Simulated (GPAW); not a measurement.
# Bands by layer and vacuum level of the (100) face of bcc Ba (6-atom slab), part 2 of 4

How far below the vacuum do the levels of the (100) face of bcc Ba (6-atom slab) lie, and where along the normal do they sit? Spin–orbit coupling is left out of the bands unless a step names it.

GPAW 26.7.0; DFT, PBEsol, PAW datasets of GPAW, plane waves, scalar-relativistic.

So far, work function, upper face (eV): step 2 (relaxing the atoms) 2.39.

### Step 3. Bands by layer

This is the main run. States are solved along the surface zone's path and weighed by where they lie along the normal, since photoemission sees the top layers.

Input file run.py:

```python
import json
import numpy as np
from ase import Atoms
from ase.parallel import paropen
from gpaw import GPAW, PW, FermiDirac, Mixer, MixerDif, setup_paths

setup_paths.insert(0, '.')
atoms = Atoms(['Ba', 'Ba', 'Ba', 'Ba', 'Ba', 'Ba'],
              cell=[[5.013, 0.0, 0.0], [0.0, 5.013, 0.0], [0.0, 0.0, 28.5325]],
              scaled_positions=[[1.0, 1.0, 0.710488], [0.5, 0.5, 0.623914], [1.0, 1.0, 0.543924], [0.5, 0.5, 0.456076], [1.0, 1.0, 0.375908], [0.5, 0.5, 0.289964]],
              pbc=(True, True, True))
params = dict(mode=PW(420),
              xc='PBEsol',
              kpts={'size': (8, 8, 1), 'gamma': True},
              occupations=FermiDirac(0.05),
              nbands=-21,
              maxiter=200,
              txt='gs.txt',
              mixer=Mixer(0.05, 8, 80))
atoms.calc = calc = GPAW(**params)
atoms.get_potential_energy()
ef = calc.get_fermi_level()
nk, ns = len(calc.get_ibz_k_points()), calc.get_number_of_spins()
out = dict(free=atoms.get_potential_energy(force_consistent=True), ef=ef, nel=calc.get_number_of_electrons(), cell=atoms.cell[:], frac=atoms.get_scaled_positions(wrap=False),
           eig=[[calc.get_eigenvalues(k, s) for k in range(nk)] for s in range(ns)], forces=atoms.get_forces(apply_constraint=False))
out['v'] = calc.get_electrostatic_potential().mean(axis=(0, 1))
out['site_potential'] = calc.get_atomic_electrostatic_potentials()
dos = calc.dos(shift_fermi_level=False)
e = ef + np.arange(-30, 12, 0.05)
out['e'], out['dos'] = e - ef, dos.raw_dos(e, width=0.15)
kpts = [[0.5, 0.5, 0.0], [0.475, 0.475, 0.0], [0.45, 0.45, 0.0], [0.425, 0.425, 0.0], ..., [0.5, 0.464286, 0.0]]  # list cut here
bands = calc.fixed_density(kpts=kpts, symmetry='off', txt='bands.txt', convergence={'bands': -5})
out['band_e'] = [[bands.get_eigenvalues(k, s) for k in range(len(kpts))] for s in range(ns)]
bands.write('bands.gpw', mode='all')
with paropen('out.json', 'w') as f:
    json.dump(out, f, default=lambda a: a.tolist())
```

On the command line:

```bash
gpaw-setup -f PBEsol Ba > setup.log
OMP_NUM_THREADS=1 mpirun -n 4 gpaw python run.py > run.log
```

What it wrote:

```text
__  _  _
 | _ |_)|_||  |
 |__||  | ||/\| - 26.7.0

units:  Angstrom and eV
cores:  4
OpenMP: True

Versions:

Paths:

Git-hashes:

OMP_NUM_THREADS: 1

Environment variables:
  GPAW_CPUPY:          False
  GPAW_DEBUG:          False
  GPAW_MPI_BACKEND:    cgpaw
  GPAW_MPI_OPTIONS:    None
  GPAW_NO_C_EXTENSION: False
  GPAW_NO_GPU_MPI:     False
  GPAW_TRACE:          False
  GPAW_USE_GPUS:       False

Input parameters:
  mode=PW(ecut=420.0),
  kpts=MonkhorstPack(size=(8, 8, 1), gamma=True),
  maxiter=200,
  mixer=Pulay(name='pulay', nmaxold=8, beta=0.05, weight=80, sigma=0.015, g_ss=None),
  nbands=-21,
  occupations=Occupations(name='fermi-dirac', width=0.05, fixmagmom=False),
  xc=XC(name='PBEsol')

Diagonalizing LCAO Hamiltonian
Converting LCAO to pw mode
    .-----------.
   /|           |
  / |           |
 *  |           |
 |  |           |
 |  |           |
 |  |           |
 |  |           |
 |  |           |
 |  |           |
 |  |           |
 |  |           |
 |  |           |
 Ba |           |
 |  |           |
 |  |    Ba     |
 |  |           |
 |  |           |
 |  |           |
 Ba |           |
 |  |           |
 |  |    Ba     |
 |  |           |
 |  |           |
 |  |           |
 Ba |           |
 |  |    Ba     |
 |  |           |
 |  |           |
 |  |           |
 |  |           |
 |  |           |
 |  |           |
 |  |           |
 |  |           |
 |  .-----------.
 | /           /
 |/           /
 *-----------*

Atoms  # Å, Bohr magnetons
|   | symbol |        x |        y |         z |    initial magnetic moments |
|---|--------|----------|----------|-----------|-----------------------------|
| 0 |     Ba | 5.013000 | 5.013000 | 20.271999 | ( 0.0000,  0.0000,  0.0000) |
| 1 |     Ba | 2.506500 | 2.506500 | 17.801826 | ( 0.0000,  0.0000,  0.0000) |
| 2 |     Ba | 5.013000 | 5.013000 | 15.519512 | ( 0.0000,  0.0000,  0.0000) |
| 3 |     Ba | 2.506500 | 2.506500 | 13.012988 | ( 0.0000,  0.0000,  0.0000) |
| 4 |     Ba | 5.013000 | 5.013000 | 10.725595 | ( 0.0000,  0.0000,  0.0000) |
| 5 |     Ba | 2.506500 | 2.506500 |  8.273398 | ( 0.0000,  0.0000,  0.0000) |

Unit cell  # Å
| periodic |        x |        y |         z |   lengths |    angles |
|----------|----------|----------|-----------|-----------|-----------|
|      yes | 5.013000 | 0.000000 |  0.000000 |  5.013000 | 90.000000 |
|      yes | 0.000000 | 5.013000 |  0.000000 |  5.013000 | 90.000000 |
|      yes | 0.000000 | 0.000000 | 28.532500 | 28.532500 | 90.000000 |

Number of symmetries: 8
Symmetry operations  # r_c * U_cc + t_c -> r_c
|   | kind |            matrix            |
|---|------|------------------------------|
| 0 |  E   |  1, 0, 0,  0, 1, 0,  0, 0, 1 |
| 1 |  σ   |  1, 0, 0,  0,-1, 0,  0, 0, 1 |
| 2 |  σ   |  0, 1, 0,  1, 0, 0,  0, 0, 1 |
| 3 |  C4  |  0, 1, 0, -1, 0, 0,  0, 0, 1 |
| 4 |  C4  |  0,-1, 0,  1, 0, 0,  0, 0, 1 |
| 5 |  σ   |  0,-1, 0, -1, 0, 0,  0, 0, 1 |
| 6 |  σ   | -1, 0, 0,  0, 1, 0,  0, 0, 1 |
| 7 |  C2  | -1, 0, 0,  0,-1, 0,  0, 0, 1 |

BZ-sampling:
  Number of BZ points: 64
  Number of IBZ points: 15

  Monkhorst-Pack size: [8, 8, 1]
  Monkhorst-Pack shift: [0.0625, 0.0625, 0.0]

K-points  # in reciprocal-cell coordinates
|     |                                coordinates |     weight |
|-----|--------------------------------------------|------------|
|   0 | (  0.00000000,   0.00000000,   0.00000000) | 0.01562500 |
|   1 | (  0.12500000,   0.00000000,   0.00000000) | 0.06250000 |
|   2 | (  0.12500000,   0.12500000,   0.00000000) | 0.06250000 |
|   3 | (  0.25000000,   0.00000000,   0.00000000) | 0.06250000 |
|   4 | (  0.25000000,   0.12500000,   0.00000000) | 0.12500000 |
|   5 | (  0.25000000,   0.25000000,   0.00000000) | 0.06250000 |
|   6 | (  0.37500000,   0.00000000,   0.00000000) | 0.06250000 |
|   7 | (  0.37500000,   0.12500000,   0.00000000) | 0.12500000 |
|   8 | (  0.37500000,   0.25000000,   0.00000000) | 0.12500000 |
|   9 | (  0.37500000,   0.37500000,   0.00000000) | 0.06250000 |
| ... |                                            |            |
|  14 | (  0.50000000,   0.50000000,   0.00000000) | 0.01562500 |

Plane wave coefficients: 14059
Cutoff: 420.0 eV

Spin-components: 1 (collinear spins)
Bands:           51
Projectors:      36
Spin-degeneracy: 2
Datatype:        complex128

  Storage: CPU
  Wave functions: 172_082_160 bytes (43_020_540 per core)
  Projectors: 70_857_360 bytes (17_714_340 per core)

Parallelization:
  kpt:    4
  domain: 1
  band:   1

Density:
  Valence electrons: 60.0
  Components: 1
  Grid points: [ 24  24 135]
  Charge: 0.0  # |e|

Potential:
  Grid points: [ 24  24 135]

species:
  Ba:
    name:    Barium
    Z:       56.0
    valence: 10
    core:    46
    charge:  0.0  # [|e|]
    compensation charges:
      type: gauss
      rc: 0.37  # [Å]
      lmax: 2
    cutoffs:
      filter: 2.06  # [Å]
      core: 2.33  # [Å]
    projectors
    | kind |    occ | energy [eV] | rcut [Å] |
    |------|--------|-------------|----------|
    |   5s |  2.000 |     -33.673 |    1.164 |
    |   6s |  2.000 |      -3.245 |    1.164 |
    |   5p |  6.000 |     -18.749 |    1.164 |
    |    p |        |       0.000 |    1.164 |
    |    d |        |       0.000 |    1.164 |
    |    d |        |      27.211 |    1.164 |

    Using partial waves for Ba as LCAO basis

Reference energy: -1327144.368162  # eV

eigensolver:
  PPCG
  Converge bands: occupied
  niter=2

density mixing:
  Pulay-Mixer
  Linear mixing parameters: 0.05
  Old densities: 8
  Fourier metric: weight=80, sigma=0.015

occupation numbers:
  Fermi-Dirac:
    width: 0.0500  # eV

poisson solver:
  ecut: 3360.0  # eV

xc functional:
  name: PBEsol with 2 nearest neighbor stencil

Initialization done in: 2.524 s

convergence criteria:
- Maximum [total energy] change in last 3 cyles: 0.0005 eV / valence electron
- Maximum integral of absolute [dens]ity change: 0.0001 electrons / valence electron
- Maximum integral of absolute [eigenst]ate change: 4e-08 eV^2 / valence electron
maximum number of iterations: 200

SCF iterations
|iter     |     time |      energy | eigst |  dens |
|---------|----------|-------------|-------|-------|
|iter:   1|       0s |   -8.843524 | +0.61 |       |
|iter:   2|       4s |  -11.393761 | -0.73 | -1.22 |
|iter:   3|       7s |  -12.164107 | -1.36 | -1.24 |
|iter:   4|      11s |  -12.343396 | -2.10 | -1.24 |
|iter:   5|      14s |  -12.143662 | -2.97 | -1.24 |
|iter:   6|      18s |  -12.046027 | -1.89 | -1.30 |
|iter:   7|      22s |  -12.089759 | -3.29 | -1.23 |
|iter:   8|      25s |  -11.906677 | -4.29 | -1.21 |
|iter:   9|      29s |  -11.550147 | -2.56 | -1.28 |
|iter:  10|      32s |  -11.623503 | -3.47 | -1.63 |
|iter:  11|      36s |  -11.482031 | -3.58 | -1.60 |
|iter:  12|      40s |  -11.464229 | -4.36 | -1.80 |
|iter:  13|      44s |  -11.458159c| -4.02 | -1.89 |
|iter:  14|      47s |  -11.459357c| -5.16 | -2.24 |
|iter:  15|      51s |  -11.455934c| -5.02 | -2.25 |
|iter:  16|      54s |  -11.455592c| -6.39 | -2.32 |
|iter:  17|      58s |  -11.454272c| -4.65 | -2.33 |
|iter:  18|      62s |  -11.453054c| -5.14 | -2.47 |
|iter:  19|      67s |  -11.453189c| -4.76 | -2.47 |
|iter:  20|      71s |  -11.453164c| -6.12 | -2.90 |
|iter:  21|      75s |  -11.453336c| -5.74 | -2.89 |
|iter:  22|      79s |  -11.453360c| -6.87 | -3.21 |
|iter:  23|      82s |  -11.453387c| -6.87 | -3.34 |
|iter:  24|      86s |  -11.453405c| -7.14 | -3.56 |
|iter:  25|      89s |  -11.453407c| -7.70c| -3.78 |
|iter:  26|      93s |  -11.453409c| -7.64c| -3.86 |
|iter:  27|      96s |  -11.453412c| -8.15c| -3.90 |
|iter:  28|      98s |  -11.453413c| -8.34c| -4.03c|

Converged in 28 steps
SCF loop duration: 101.021 s (3.608 s/step)
Energy contributions relative to reference atoms: (reference = -1327144.368162)

Energy contributions:
  Kinetic:          -1.716344
  Coulomb:          12.871405
  Zero:             -0.486756
  External:          0.000000
  Xc:              -22.095394
  Entropy:          -0.052648
  Spinorbit:         0.000000
  ----------------------------
  Free energy:     -11.479737
  Extrapolated:    -11.453413

dipole moment: (-91.078799, -91.078799, 0.001208)  # |e|*Ang

Fermi level: 1.520
Eigenvalues  # (at kpt = [0.000, 0.000, 0.000])
| band index |      eig [eV] | occ [0-2] |
|------------|---------------|-----------|
|          0 |       -27.918 |     2.000 |
|        ... |               |           |
|         24 |        -1.075 |     2.000 |
|         25 |        -0.616 |     2.000 |
|         26 |         0.087 |     2.000 |
|         27 |         0.799 |     2.000 |
|         28 |         0.998 |     2.000 |
|         29 |         1.124 |     1.999 |
|         30 |         1.247 |     1.992 |
|         31 |         1.290 |     1.980 |
|         32 |         1.876 |     0.002 |
|         33 |         2.273 |     0.000 |
|         34 |         2.331 |     0.000 |
|         35 |         2.537 |     0.000 |
|         36 |         3.177 |     0.000 |
|         37 |         3.177 |     0.000 |
|         38 |         3.213 |     0.000 |
|         39 |         3.213 |     0.000 |
|        ... |               |           |
|         50 |         4.236 |     0.000 |

No gap
No difference between direct/indirect transitions

Forces  # eV/Ang
|       x |       y |        z |
|---------|---------|----------|
| 0.00000 | 0.00000 | -0.00397 |  # Ba   0
| 0.00000 | 0.00000 | -0.00485 |  # Ba   1
| 0.00000 | 0.00000 | -0.05519 |  # Ba   2
| 0.00000 | 0.00000 |  0.05056 |  # Ba   3
| 0.00000 | 0.00000 |  0.02422 |  # Ba   4
| 0.00000 | 0.00000 | -0.01934 |  # Ba   5

Force computation time: 0.497  # s
```

Elapsed: 6.1 min, on 4 MPI ranks of Intel Xeon Platinum 8488C (Sapphire Rapids), shared host; 24 min of CPU time.

This step gave:

* free energy: -11.48 eV
* Fermi energy: 1.520 eV
* work function, upper face: 2.405 eV
* work function, lower face: 2.405 eV
* DOS at the Fermi level: 6.67 states/eV/cell

A(k,E), total over k along the path and E. Zero: Fermi level.

Ten even steps from '_' (0.0 eV⁻¹) to '@' (13.0 eV⁻¹), each cell a mean:
```
++==::....::::--==**##@@@@@@##**++++**##%%%%##++--....::==++
::--++++****##%%##**==::..::==++******++====++******++==--::
##%%%%%%##******++==============++**####%%%%##****##%%%%%%##
@@@@@@%%%%%%**==::::::::::::::::::----======++++******%%@@@@
::::--======++++++--::::::::::------::..______..::====--::::
::::----::::..::::--==++++++====--------::::--++**++----::::
::::..............__................::--++****==::....::::::
__________..........................::::____________________
____________........__________........______________________
________________..................__________________________
______________________......________________________________
____________________________________________________________
____________________________________________________________
____________________________________________________________
____________________________________________________________
____________________________________________________________
____________________________________________________________
____________________________________________________________
____________________________________________________________
____________________________________________________________
____________________________________________________________
____________________________________________________________
```
Columns: k along the path (Å⁻¹) from 0 to 2.14; rows upwards: E (eV) from -7.7 to 1.92.

A(k,E), top over k along the path and E. Zero: Fermi level.

Ten even steps from '_' (0.00 eV⁻¹) to '@' (4.45 eV⁻¹), each cell a mean:
```
##++--..::------++##%%@@@@@@%%##**++##%%@@@@%%**==::::--++##
::==**######%%@@%%**==::::::==++**##**++====++**%%####++==::
********++++++++++++++======++++++****######********##****++
@@@@@@@@@@@@##==::::::::::::::::--========++++******##%%@@@@
::----======++++++==--::::::::----::::....__....::==++----::
--------::::..::::----==========----------::--++**++==------
..........::......__................::--++**++--::..........
__________..::......................::..____________________
______________..::....______....::..________________________
________________..................__________________________
______________________......________________________________
____________________________________________________________
____________________________________________________________
____________________________________________________________
____________________________________________________________
____________________________________________________________
____________________________________________________________
____________________________________________________________
____________________________________________________________
____________________________________________________________
____________________________________________________________
____________________________________________________________
```
Columns: k along the path (Å⁻¹) from 0 to 2.14; rows upwards: E (eV) from -7.7 to 1.92.

A(k,E), middle over k along the path and E. Zero: Fermi level.

Ten even steps from '_' (0.00 eV⁻¹) to '@' (5.35 eV⁻¹), each cell a mean:
```
______________..::--==**##**==--::::--======--::..__________
::......::::--==++==--......--====----------------::......::
@@@@@@@@##****++--::..........::--++++**######**##%%@@@@@@@@
******++****==::::....................::::::::--======++****
......------======::..........::::::::..__________::--::....
....::::::::....::--==========----::::::......--====::::....
::::::....__....__________________..::--++****==::::::::::::
__________....____................__....____________________
____________....__________________....______________________
________________......______......__________________________
______________________........______________________________
____________________________________________________________
____________________________________________________________
____________________________________________________________
____________________________________________________________
____________________________________________________________
____________________________________________________________
____________________________________________________________
____________________________________________________________
____________________________________________________________
____________________________________________________________
____________________________________________________________
```
Columns: k along the path (Å⁻¹) from 0 to 2.14; rows upwards: E (eV) from -7.7 to 1.92.

[end of part 2 of 4]

[Logs are printed without paths, hosts, clocks, repeated set-up lines and the standing remarks that a program may print on its own settings, such as how far it seeks lower states.]

[Hosts, paths, dates, database ids (printed as entryN), source tags and the programs' standing remarks are cut or masked in the printed files.]

[Maps of the electrostatic potential energy from the unnamed code leave out the sawtooth potential of an applied field or a dipole correction, so their vacuum need not be flat; work functions include it.]
